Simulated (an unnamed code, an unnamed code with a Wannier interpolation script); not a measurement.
**G0W0 band structure of CaMg2Bi2 (P-3m1)**

Aim: the G0W0 bands of CaMg2Bi2 (P-3m1) along the symmetry lines, with the gap off the mesh.

Main program and level: unnamed code; LDA, Wannier functions and G0W0, plane waves, PAW.

Most raw output is cut from this account.

### Step 1. The starting structure

It takes space group P-3m1 (No. 164, trigonal). The conventional cell has a = 4.730 Å, b = 4.730 Å, c = 7.680 Å, α = 90.00°, β = 90.00°, γ = 120.00°. Nearest to Ca lie 6 Bi at 3.30 Å. Mg has 4 Bi at 2.90 to 2.98 Å nearest. Nearest to Bi lie 4 Mg at 2.90 to 2.98 Å and 3 Ca at 3.30 Å. Farther neighbours are not listed.

The cell and positions come from the Crystallography Open Database and are kept as given unless a step says otherwise. Spin-orbit coupling is left out unless a step names it. The default PAW set here is soft_2. Its files were made with PBE.

### Step 2. LDA bands

Levels along a band path, at the cheap level, show where the edges lie and whether the meshes to come will hold them.

This step: DFT, LDA, plane waves, PAW.

Contents of input.yaml:

```yaml
crystal:
  lattice:
    - [4.73, 0.0, 0.0]
    - [-2.365, 4.0963001599, 0.0]
    - [0.0, 0.0, 7.68]
  atoms:
    - { symbol: Ca, position: [0.0, 0.0, 0.0] }
    - { symbol: Mg, position: [0.3333333333, 0.6666666667, 0.6299] }
    - { symbol: Mg, position: [0.6666666667, 0.3333333333, 0.3701] }
    - { symbol: Bi, position: [0.3333333333, 0.6666666667, 0.2422] }
    - { symbol: Bi, position: [0.6666666667, 0.3333333333, 0.7578] }
kpoints:
  mp_grid: { grid: [6, 6, 2] }
  band_path:
    path:
      - [[0.0, 0.0, 0.0], [0.5, 0.0, 0.0], [0.33333333, 0.33333333, 0.0], [0.0, 0.0, 0.0], [0.0, 0.0, 0.5], [0.5, 0.0, 0.5], [0.33333333, 0.33333333, 0.5], [0.0, 0.0, 0.5]]
      - [[0.5, 0.0, 0.5], [0.5, 0.0, 0.0]]
      - [[0.33333333, 0.33333333, 0.5], [0.33333333, 0.33333333, 0.0]]
    npoints: 10
hamiltonian:
  xc: lda
scf:
  occupations: { method: fermi_dirac, width: 0.02 }
  n_extra_bands: 79
output:
  eigenvalues: true
  fatbands: true
  write_density: true
  write_potential: true
  elf: true
  volumetric_format: npy
```

On the command line:

```
> dft run input.yaml --threads 4 --pin off --max-ram 18432MiB --backend cpu --events-out ev --progress --plain --runs-dir out
```

It took 19 s on 4 threads of Arm Neoverse V2, shared host; peak memory 1 GiB; 74 s of CPU time.

This step gave:

```
filled bands         : 30
gap                  : 0.4682 eV
valence top at       : Γ
conduction bottom at : Γ
least direct gap     : 0.4682 eV
```

The gap is direct, at Γ.

Electronic bands along the path, in eV, zero at the top of the highest nominally filled band:

```
    point  band 27  band 28  band 29  band 30  band 31  band 32  band 33  band 34
        Γ    -1.21    -0.10    -0.10     0.00     0.47     0.87     2.06     2.27
  halfway    -2.42    -1.52    -0.76    -0.75     1.23     1.76     2.70     2.82
        M    -2.62    -1.90    -1.79    -1.17     0.66     2.13     2.23     3.23
  halfway    -2.61    -2.49    -1.89    -1.61     1.73     1.98     2.46     2.79
        K    -3.42    -2.12    -2.12    -1.99     1.54     2.67     2.67     2.99
  halfway    -2.81    -1.85    -1.19    -0.79     1.75     2.21     2.24     2.80
        Γ    -1.21    -0.10    -0.10     0.00     0.47     0.87     2.06     2.27
  halfway    -1.10    -1.10    -0.31    -0.31     0.91     1.45     2.21     2.21
        A    -0.90    -0.90    -0.60    -0.60     0.98     1.63     2.14     2.14
  halfway    -1.66    -1.57    -1.38    -0.95     1.33     2.01     2.20     2.64
        L    -1.85    -1.78    -1.18    -1.13     1.14     1.23     1.51     2.10
  halfway    -2.39    -2.25    -1.43    -1.13     1.39     1.65     2.38     2.50
        H    -2.89    -2.81    -1.27    -1.27     1.64     1.64     2.71     3.05
  halfway    -1.77    -1.53    -1.51    -1.45     1.82     1.94     2.26     2.71
        A    -0.90    -0.90    -0.60    -0.60     0.98     1.63     2.14     2.14
jump to L    -1.85    -1.78    -1.18    -1.13     1.14     1.23     1.51     2.10
  halfway    -2.30    -1.79    -1.43    -1.17     0.81     1.35     2.42     2.66
        M    -2.62    -1.90    -1.79    -1.17     0.66     2.13     2.23     3.23
jump to H    -2.89    -2.81    -1.27    -1.27     1.64     1.64     2.71     3.05
  halfway    -3.27    -2.29    -1.70    -1.70     2.03     2.14     2.14     3.04
        K    -3.42    -2.12    -2.12    -1.99     1.54     2.67     2.67     2.99
```

ELF in the ac plane at fractional y = 0.333, with atoms of Mg and Bi within 0.2 Å of it. It is the smooth field of the valence electrons, not physical close to the nuclei.

Values, 22 rows by 14 columns, each cell a mean:
```
0.06 0.03 0.03 0.03 0.05 0.15 0.32 0.46 0.51 0.52 0.51 0.47 0.36 0.19
0.17 0.06 0.03 0.04 0.13 0.35 0.52 0.55 0.52 0.51 0.52 0.55 0.54 0.41
0.36 0.15 0.07 0.11 0.31 0.52 0.56 0.49 0.46 0.44 0.45 0.48 0.54 0.56
0.50 0.28 0.16 0.23 0.46 0.57 0.50 0.44 0.32 0.23 0.28 0.42 0.48 0.57
0.55 0.36 0.23 0.31 0.52 0.56 0.47 0.36 0.13 0.13 0.10 0.31 0.45 0.53
0.56 0.39 0.25 0.34 0.53 0.56 0.46 0.35 0.13 0.14 0.10 0.31 0.44 0.53
0.55 0.36 0.23 0.31 0.51 0.57 0.48 0.41 0.28 0.19 0.25 0.39 0.45 0.55
0.49 0.29 0.18 0.24 0.46 0.56 0.53 0.44 0.42 0.40 0.41 0.44 0.50 0.57
0.39 0.21 0.13 0.18 0.35 0.50 0.56 0.54 0.50 0.48 0.49 0.53 0.56 0.53
0.27 0.17 0.13 0.15 0.25 0.37 0.49 0.58 0.60 0.60 0.60 0.58 0.52 0.41
0.23 0.19 0.17 0.18 0.22 0.28 0.35 0.34 0.27 0.23 0.26 0.33 0.36 0.30
0.26 0.26 0.27 0.27 0.26 0.26 0.19 0.08 0.13 0.19 0.15 0.08 0.15 0.25
0.38 0.38 0.38 0.38 0.38 0.31 0.11 0.13 0.37 0.39 0.40 0.18 0.08 0.27
0.50 0.48 0.47 0.47 0.50 0.42 0.11 0.22 0.37 0.23 0.34 0.29 0.09 0.34
0.56 0.52 0.50 0.51 0.55 0.52 0.20 0.14 0.38 0.37 0.39 0.20 0.13 0.46
0.58 0.54 0.51 0.53 0.57 0.57 0.37 0.08 0.16 0.26 0.20 0.09 0.27 0.55
0.58 0.55 0.54 0.55 0.57 0.57 0.49 0.22 0.07 0.05 0.06 0.18 0.42 0.56
0.57 0.58 0.58 0.58 0.58 0.54 0.45 0.29 0.17 0.12 0.15 0.26 0.41 0.52
0.51 0.54 0.54 0.54 0.52 0.45 0.33 0.20 0.13 0.10 0.12 0.18 0.29 0.42
0.31 0.32 0.32 0.32 0.31 0.27 0.19 0.11 0.08 0.07 0.08 0.11 0.17 0.25
0.11 0.11 0.11 0.11 0.11 0.11 0.11 0.10 0.10 0.10 0.10 0.10 0.10 0.11
0.05 0.05 0.05 0.04 0.05 0.07 0.13 0.20 0.25 0.28 0.26 0.21 0.15 0.08
```
Columns run along a (4.7 Å), rows up along c (7.7 Å). Atoms in or near the plane, at fractional coordinates: Mg at (0.67, 0.37), Bi at (0.67, 0.76).

Valence density in the ac plane at fractional y = 0.333, with atoms of Mg and Bi within 0.2 Å of it. It is the smooth field of the valence electrons, not physical close to the nuclei.

Ten steps, logarithmic in the rise over the least value, from '_' (0 e/Å³) to '@' (26 e/Å³), each cell a mean:
```
____________________________
______________..........____
____________..::------::..__
__________....--++**++==::..
__________..::==**##**++--..
__________..::++**##**++--..
__________....--++**++==::..
____________..::--==--::..__
______________..........____
________________......______
____________________________
________________..--::______
______________..**##**::____
______________--%%@@%%==____
______________::**%%##--____
__......________::==--..____
__......____________________
__......____________________
____________________________
____________________________
____________________________
____________________________
```
Columns run along a (4.7 Å), rows up along c (7.7 Å). Atoms in or near the plane, at fractional coordinates: Mg at (0.67, 0.37), Bi at (0.67, 0.76).

### Step 3. Wannier functions (Bi:6p Mg:3s) on 12×12×4

Localised functions give a small Hamiltonian that interpolates between mesh points at no cost.

This step: maximally localised Wannier functions, LDA, plane waves, PAW.

input.yaml, the sections that differ from step 2:

```yaml
kpoints:
  mp_grid: { grid: [6, 6, 2] }
scf:
  occupations: { method: fixed }
  n_extra_bands: 79
output:
  wannier:
    kmesh: [12, 12, 4]
    projections: [{ species: Bi, l: p, shell: 6 }, { species: Mg, l: s, shell: 3 }]
    minimise: true
    write_hr: true
    seedname: w
    conv_tol: 1.0e-07
    max_iter: 4000
    disentanglement:
      window: [2.97, 14.28]
      frozen_window: [2.97, 8.41]
      conv_tol: 1.0e-08
# crystal, hamiltonian: as in step 2
```

Run time: 52 s. Hardware: 4 threads; peak memory 3.6 GiB; 3.1 min of CPU time.

Numbers from this step:

```yaml
gauge_invariant_spread: 40.45 Å²
diagonal_spread: 0.2743 Å²
off_diagonal_spread: 1.520 Å²
total_spread: 42.24 Å²
least_projectability: 2.81e-6
localisation_steps: 26
disentanglement_steps: 1184
r_m_s_interpolation_error: 0.002817 eV
r_m_s_error_near_the_gap: 0.003603 eV
```

Near the gap the model misses directly solved bands by 3.6 meV r.m.s. and by 30 meV at most in the window tested. This tests the starting bands, not the corrections carried with them.

Wannier functions, by row:

```
function   x (Å)  y (Å)  z (Å)  spread (Å²)  nearest atom  distance (Å)
       1   0.049  2.759  2.242        4.746           Bi4         0.386
       2  -0.091  2.831  1.994        4.901           Bi4         0.191
       3   0.042  2.602  1.994        4.901           Bi4          0.19
       4   2.414  1.338  5.438        4.746           Bi5         0.386
       5   2.273  1.265  5.686        4.901           Bi5         0.191
       6   2.407  1.494  5.686        4.901           Bi5          0.19
       7       0  2.731  6.326        6.573           Mg2         1.489
       8   2.365  1.366  1.354        6.573           Mg3         1.489
```

Frozen up to 0.97 eV; above it the model need not follow the bands. Electronic bands along the path, in eV, zero at the valence-band top:

```
    point  band 27  band 28  band 29  band 30  band 31  band 32
        Γ    -1.21    -0.10    -0.10     0.00     0.47     0.87
  halfway    -2.42    -1.52    -0.76    -0.75     1.57     2.56
        M    -2.62    -1.90    -1.79    -1.17     0.66     2.56
  halfway    -2.61    -2.49    -1.89    -1.61     2.06     3.40
        K    -3.42    -2.12    -2.12    -1.99     3.85     3.85
  halfway    -2.81    -1.85    -1.19    -0.79     2.55     2.86
        Γ    -1.21    -0.10    -0.10     0.00     0.47     0.87
  halfway    -1.10    -1.10    -0.31    -0.31     0.91     1.75
        A    -0.90    -0.90    -0.60    -0.60     0.98     1.82
  halfway    -1.66    -1.57    -1.38    -0.95     1.89     2.93
        L    -1.85    -1.78    -1.18    -1.13     1.27     1.36
  halfway    -2.39    -2.25    -1.43    -1.13     2.06     2.16
        H    -2.89    -2.81    -1.27    -1.27     2.67     2.67
  halfway    -1.77    -1.53    -1.51    -1.45     2.79     3.05
        A    -0.90    -0.90    -0.60    -0.60     0.98     1.82
jump to L    -1.85    -1.78    -1.18    -1.13     1.27     1.36
  halfway    -2.30    -1.79    -1.43    -1.17     0.81     2.01
        M    -2.62    -1.90    -1.79    -1.17     0.66     2.56
jump to H    -2.89    -2.81    -1.27    -1.27     2.67     2.67
  halfway    -3.27    -2.29    -1.70    -1.70     3.28     3.28
        K    -3.42    -2.12    -2.12    -1.99     3.85     3.85
```

The same for Kohn-Sham, solved directly:

```
point  band 27  band 28  band 29  band 30  band 31  band 32
    Γ    -1.21    -0.10    -0.10     0.00     0.47     0.87
    M    -2.62    -1.90    -1.79    -1.17     0.66     2.13
    K    -3.42    -2.12    -2.12    -1.99     1.54     2.67
    Γ    -1.21    -0.10    -0.10     0.00     0.47     0.87
    A    -0.90    -0.90    -0.60    -0.60     0.98     1.63
    L    -1.85    -1.78    -1.18    -1.13     1.14     1.23
    H    -2.89    -2.81    -1.27    -1.27     1.64     1.64
    A    -0.90    -0.90    -0.60    -0.60     0.98     1.63
    L    -1.85    -1.78    -1.18    -1.13     1.14     1.23
    M    -2.62    -1.90    -1.79    -1.17     0.66     2.13
    H    -2.89    -2.81    -1.27    -1.27     1.64     1.64
    K    -3.42    -2.12    -2.12    -1.99     1.54     2.67
```

### Step 4. G0W0 at every point of the mesh: 6×6×2 mesh, 559 empty bands, screening to 140 eV

G0W0 replaces the xc potential by the self-energy, built once from these orbitals. Only a window of levels is corrected, while the sums run over the empty bands that the input names.

This step: G0W0 on LDA, plane waves, PAW.

input.yaml, the sections that differ from step 3:

```yaml
scf:
  occupations: { method: fixed }
gw:
  n_empty_bands: 559
  ecut_chi: 140.0
  qp_bands: [v6, c2]
  screening: { model: contour_deformation }
# crystal, kpoints, hamiltonian: as in step 3
# output: removed
```

Elapsed: 14 min, on 4 threads; peak memory 2.6 GiB; 56 min of CPU time.

Numbers from this step:

- bands summed: 589
- RPA ε∞ on this mesh (eigenvalues): 31.80, 31.80, 48.33
- plane waves in the screening matrix: 573
- q-points in the mesh: 72
- G0W0 gap on the mesh: 1.009 eV
- k of the valence top: 0, 0, 0
- k of the conduction bottom: 0, 0, 0
- starting gap on the mesh: 0.4682 eV
- Z at the valence top: 0.7371
- Z at the conduction bottom: 0.7487
- least direct G0W0 gap on the computed points: 1.009 eV

The gap on the mesh goes from 0.47 eV to 1.01 eV, a correction of +0.54 eV. Between the two edge states, bare exchange in place of the xc potential would open the gap by 4.49 eV, and correlation takes back 3.95 eV.

### Step 5. Interpolating the corrections

A script adds the corrections, carried to the Wannier functions and back, to the LDA levels, along the path and on a 13×13×9 mesh.

- G0W0 gap over the zone: 1.009 eV
- valence top at: Γ
- conduction bottom at: Γ
- starting gap over the zone: 0.4682 eV
- least direct G0W0 gap: 1.009 eV
- G0W0 gap on the mesh: 1.009 eV
- valence width, start: 4.320 eV
- valence width, G0W0: 4.307 eV
- gap by a rigid shift: 1.009 eV

Levels solved directly plus the interpolated quasiparticle correction. Limits: finite bands, cutoff and mesh; no spin-orbit coupling; coarse k mesh. Quasiparticle bands along the path, in eV, zero at the valence-band top of each set:

```
    point  band 27  band 28  band 29  band 30  band 31
        Γ    -1.16    -0.11    -0.11     0.00     1.01
  halfway    -2.41    -1.55    -0.72    -0.70     1.89
        M    -2.70    -1.88    -1.87    -1.11     1.25
  halfway    -2.66    -2.55    -1.90    -1.63     2.41
        K    -3.45    -2.17    -2.17    -2.07     2.22
  halfway    -2.83    -1.87    -1.16    -0.78     2.43
        Γ    -1.16    -0.11    -0.11     0.00     1.01
  halfway    -1.04    -1.04    -0.32    -0.32     1.45
        A    -0.80    -0.80    -0.63    -0.63     1.61
  halfway    -1.70    -1.58    -1.37    -0.97     1.98
        L    -1.85    -1.79    -1.24    -1.18     1.75
  halfway    -2.44    -2.28    -1.43    -1.14     2.05
        H    -2.96    -2.84    -1.25    -1.25     2.31
  halfway    -1.83    -1.56    -1.52    -1.42     2.50
        A    -0.80    -0.80    -0.63    -0.63     1.61
jump to L    -1.85    -1.79    -1.24    -1.18     1.75
  halfway    -2.34    -1.83    -1.43    -1.17     1.38
        M    -2.70    -1.88    -1.87    -1.11     1.25
jump to H    -2.96    -2.84    -1.25    -1.25     2.31
  halfway    -3.31    -2.37    -1.71    -1.71     2.71
        K    -3.45    -2.17    -2.17    -2.07     2.22
```

The same for LDA:

```
point  band 27  band 28  band 29  band 30  band 31
    Γ    -1.21    -0.10    -0.10     0.00     0.47
    M    -2.62    -1.90    -1.79    -1.17     0.66
    K    -3.42    -2.12    -2.12    -1.99     1.54
    Γ    -1.21    -0.10    -0.10     0.00     0.47
    A    -0.90    -0.90    -0.60    -0.60     0.98
    L    -1.85    -1.78    -1.18    -1.13     1.14
    H    -2.89    -2.81    -1.27    -1.27     1.64
    A    -0.90    -0.90    -0.60    -0.60     0.98
    L    -1.85    -1.78    -1.18    -1.13     1.14
    M    -2.62    -1.90    -1.79    -1.17     0.66
    H    -2.89    -2.81    -1.27    -1.27     1.64
    K    -3.42    -2.12    -2.12    -1.99     1.54
```

Wannier model on a dense mesh, Gaussian width 0.15 eV. Limits: finite bands, cutoff and mesh; no spin-orbit coupling; coarse k mesh. Table of density of states by energy, zero at the valence-band top of each set; read off at these points; values in states/eV/cell:

```
energy (eV)     G0W0      LDA
      -5.00        0        0
      -4.80        0        0
      -4.60   8.8e-4  0.00114
      -4.50   0.0157   0.0188
      -4.30    0.599    0.631
      -4.10     2.75     2.72
      -3.90     5.12     5.08
      -3.80     5.53     5.48
      -3.60     3.72     3.68
      -3.40     1.65     1.67
      -3.20     1.06     1.03
      -3.10     1.23     1.09
      -2.90     1.92     1.82
      -2.70     2.28     2.16
      -2.50     2.78     2.66
      -2.40     2.84     2.83
      -2.20     3.14     3.08
      -2.00     3.76     3.71
      -1.80     4.13     4.41
      -1.70     4.10     4.42
      -1.50     4.28     4.50
      -1.30     5.20     5.40
      -1.20     5.23     5.41
      -1.10     4.54     4.66
      -1.00     3.54     3.57
      -0.80     1.96     1.88
      -0.60     1.31     1.24
      -0.40    0.847    0.758
      -0.30    0.633    0.542
      -0.10    0.239    0.188
       0.00   0.0909   0.0690
       0.10   0.0218   0.0163
       0.30   2.1e-4  0.00164
       0.40   7.0e-6  0.00570
       0.60        0   0.0940
       0.80   7.1e-4    0.387
       1.00  0.00760    0.755
       1.10   0.0290    0.850
       1.30    0.271    0.884
       1.50    0.489    0.638
```

Corrections by starting level (eV, on the run's own energy scale, so only their differences matter):

```
start  correction
-4.32       −0.31
-3.90       −0.31
-3.56       −0.32
-3.35       −0.33
-2.78       −0.37
-2.16       −0.36
-1.79       −0.40
-1.53       −0.36
-1.39       −0.34
-1.19       −0.29
-0.90       −0.22
-0.37       −0.29
 0.00       −0.32
 0.47       +0.22
 0.93       +0.30
 1.53       +0.43
 1.75       +0.56
 2.22       +0.46
```

### Step 6. LDA+SOC bands, for comparison

The many-body steps leave out spin-orbit coupling, so its effect is taken from a two-component run, with twice the bands.

This step: DFT, LDA with spin-orbit coupling, plane waves, PAW.

input.yaml, the sections that differ from step 4:

```yaml
kpoints:
  mp_grid: { grid: [6, 6, 2] }
  band_path:
    path:
      - [[0.0, 0.0, 0.0], [0.5, 0.0, 0.0], [0.33333333, 0.33333333, 0.0], [0.0, 0.0, 0.0], [0.0, 0.0, 0.5], [0.5, 0.0, 0.5], [0.33333333, 0.33333333, 0.5], [0.0, 0.0, 0.5]]
      - [[0.5, 0.0, 0.5], [0.5, 0.0, 0.0]]
      - [[0.33333333, 0.33333333, 0.5], [0.33333333, 0.33333333, 0.0]]
    npoints: 10
scf:
  occupations: { method: fermi_dirac, width: 0.02 }
  n_extra_bands: 10
magnetization:
  noncollinear: true
  spin_orbit: true
output:
  eigenvalues: true
# crystal, hamiltonian: as in step 4
# gw: removed
```

Elapsed: 40 s, on 4 threads; peak memory 1.4 GiB; 2.6 min of CPU time.

Numbers from this step:

| Property | Result |
| --- | --- |
| filled bands | 60 |
| gap | 0.05891 eV |
| valence top at | k = (0.050, 0.000, 0.000) |
| conduction bottom at | Γ |
| least direct gap | 0.06149 eV |

The gap by band count is 0.06 eV. The coupling has all but closed it or inverted the bands, so the difference from LDA may be no measure of the shift.

(Part 1 of 2 ends here.)

[Paths, hosts, dates, memory and timing lines, banners, echoed tables and standing remarks are left out of the program output.]

[Logs are printed without paths, hosts, clocks, repeated set-up lines and the standing remarks that a program may print on its own settings, such as how far it seeks lower states.]

[Runs of the session that timed out or met a known fault of the program may be left out.]

[Hosts, paths, dates, database ids (printed as entryN), source tags and the programs' standing remarks are cut or masked in the printed files.]
